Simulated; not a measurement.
Entries from a set of simulations; values are calculated unless marked as measured. Some values are withheld and marked by numbers in brackets.

```cif
data_aln
_symmetry_space_group_name_H-M 'P 1'
_symmetry_Int_Tables_number 1
_cell_length_a 3.1130
_cell_length_b 4.9810
_cell_length_c 19.2905
_cell_angle_alpha 90.000
_cell_angle_beta 90.000
_cell_angle_gamma 90.000
_cell_volume 299.12
loop_
_atom_site_label
_atom_site_type_symbol
_atom_site_fract_x
_atom_site_fract_y
_atom_site_fract_z
_atom_site_occupancy
N1 N 0.50000 0.12353 0.66112 1
Al2 Al 0.50000 0.47612 0.65109 1
Al3 Al 0.00000 0.00764 0.62089 1
N4 N 0.00000 0.62593 0.61847 1
Al5 Al 0.00000 0.50000 0.52329 1
N6 N 0.00000 0.12000 0.52329 1
Al7 Al 0.50000 0.00000 0.47671 1
N8 N 0.50000 0.62000 0.47671 1
Al9 Al 0.50000 0.50764 0.37911 1
N10 N 0.50000 0.12593 0.38153 1
N11 N 0.00000 0.62353 0.33888 1
Al12 Al 0.00000 0.97612 0.34891 1
_calc_subject 'Angle-resolved view of the (100) face of wurtzite AlN (12-atom slab)'
_calc_method 'DFT, PBEsol, plane-wave PAW, scalar-relativistic; PAW set soft_1'
_calc_program 'unnamed code'
_calc_settings_of_one_run 'cutoff 420 eV, 8×6×1 k-mesh, Fermi-Dirac occupations, smearing width 0.02 eV, photon energies (21.2, 60, 1486.7, 2984.3, 9251.7) eV, gaussian fwhm 0.1 eV, lorentzian fwhm at zero 0.1 eV, lorentzian slope 0.03 eV per eV, sample temperature 300 K, light unpolarised, analyser angle 54.7 deg from the beam (unpolarised) or the polarisation (linear), emission gaussian fwhm 0.3 eV, emission angle 75 deg from the normal, DOS method Gaussian, spectral half width 0.1 eV, supercell matrix ([1, 0, 0], [0, 1, 0], [0, 0, 1]), primitive lattice ([3.113, 0.0, 0.0], [0.0, 4.981, 0.0], [0.0, 0.0, 19.29052]) Å, paw, PAW set soft 1'
_calc_cost '2 runs, 34 s in all on 4 threads of Arm Neoverse V2, shared host (the runs of this entry)'
_calc_notes 'The program’s warnings: xc potential rough in thin density. The affinity uses the Kohn–Sham gap, which is too small, so the true affinity is lower and the true ionisation potential usually higher.'
_calc_ionisation_potential '[1]'
_calc_electron_affinity_kohn_sham '[2]'
_calc_states_held_at_the_top '-0.45 eV at Γ (49 % on each face); -2.30 eV at Γ (49 % on each face)'
```

Q: Give the missing entries.

[1] ionisation potential (AlN): 5.60 eV. The valence top of the (100) face of wurtzite AlN (12-atom slab) lies 5.60 eV below the vacuum and the lowest empty level 3.11 eV.
[2] electron affinity (Kohn–Sham) (AlN): 3.11 eV. The valence top of the (100) face of wurtzite AlN (12-atom slab) lies 5.60 eV below the vacuum and the lowest empty level 3.11 eV.

[Logs are printed without paths, hosts, clocks, repeated set-up lines and the standing remarks that a program may print on its own settings, such as how far it seeks lower states.]

[Hosts, paths, dates, database ids (printed as entryN), source tags and the programs' standing remarks are cut or masked in the printed files.]

[Maps of the electrostatic potential energy from the program leave out the sawtooth potential of an applied field or a dipole correction, so their vacuum need not be flat; work functions include it.]
